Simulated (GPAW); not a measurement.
Two runs on RbCl (Fm-3m).

```
Rb Cl
1.0
     0.00000    3.28950    3.28950
     3.28950    0.00000    3.28950
     3.28950    3.28950    0.00000
Rb Cl
1 1
Cartesian
  0.0000 0.0000 0.0000
  3.2895 3.2895 3.2895
```

The cell and positions come from the Crystallography Open Database and are kept as given unless a step says otherwise.

The first (GPAW, G0W0 on PBE, PAW, 4×4×4 mesh, 491 bands, screening to 210 eV, Godby-Needs plasmon pole) moved the gap on the mesh from 5.01 eV to 7.74 eV.

What gap does the second give (GPAW, one-shot HSE06 on PBE, PAW, 4×4×4 mesh, static)?

6.28 eV, that is −1.46 eV from the first. A hybrid holds a fixed share of exchange, and no screening is computed.

Wall times in the study that this comes from, which may hold more runs than are used here (GPAW, RbCl, 2 atoms, cutoff 450 eV), all on 8 MPI ranks of Intel Xeon 6975P-C (Granite Rapids), shared host:

| run | level | k-mesh | bands | screening cutoff | frequencies | wall time |
| --- | --- | --- | --- | --- | --- | --- |
| SCF | PBE | 6×6×6 | – | – | – | 5.4 s |
| states at fixed density | PBE | 4×4×4 | 1068 | – | – | 8.7 s |
| G0W0 | PBE | 4×4×4 | 491 | 210 eV | plasmon pole | 4.3 min |
| hybrid levels | HSE06 on PBE | 4×4×4 | – | – | – | 4.4 s |

Each time is that of one step. Some steps read the files of earlier runs, which need not all be listed here.

[Paths, hosts, dates, memory and timing lines, banners, echoed tables and standing remarks are left out of the program output.]

[Logs are printed without paths, hosts, clocks, repeated set-up lines and the standing remarks that a program may print on its own settings, such as how far it seeks lower states.]

[Runs of the session that timed out or met a known fault of the program may be left out.]

[Hosts, paths, dates, database ids (printed as entryN), source tags and the programs' standing remarks are cut or masked in the printed files.]
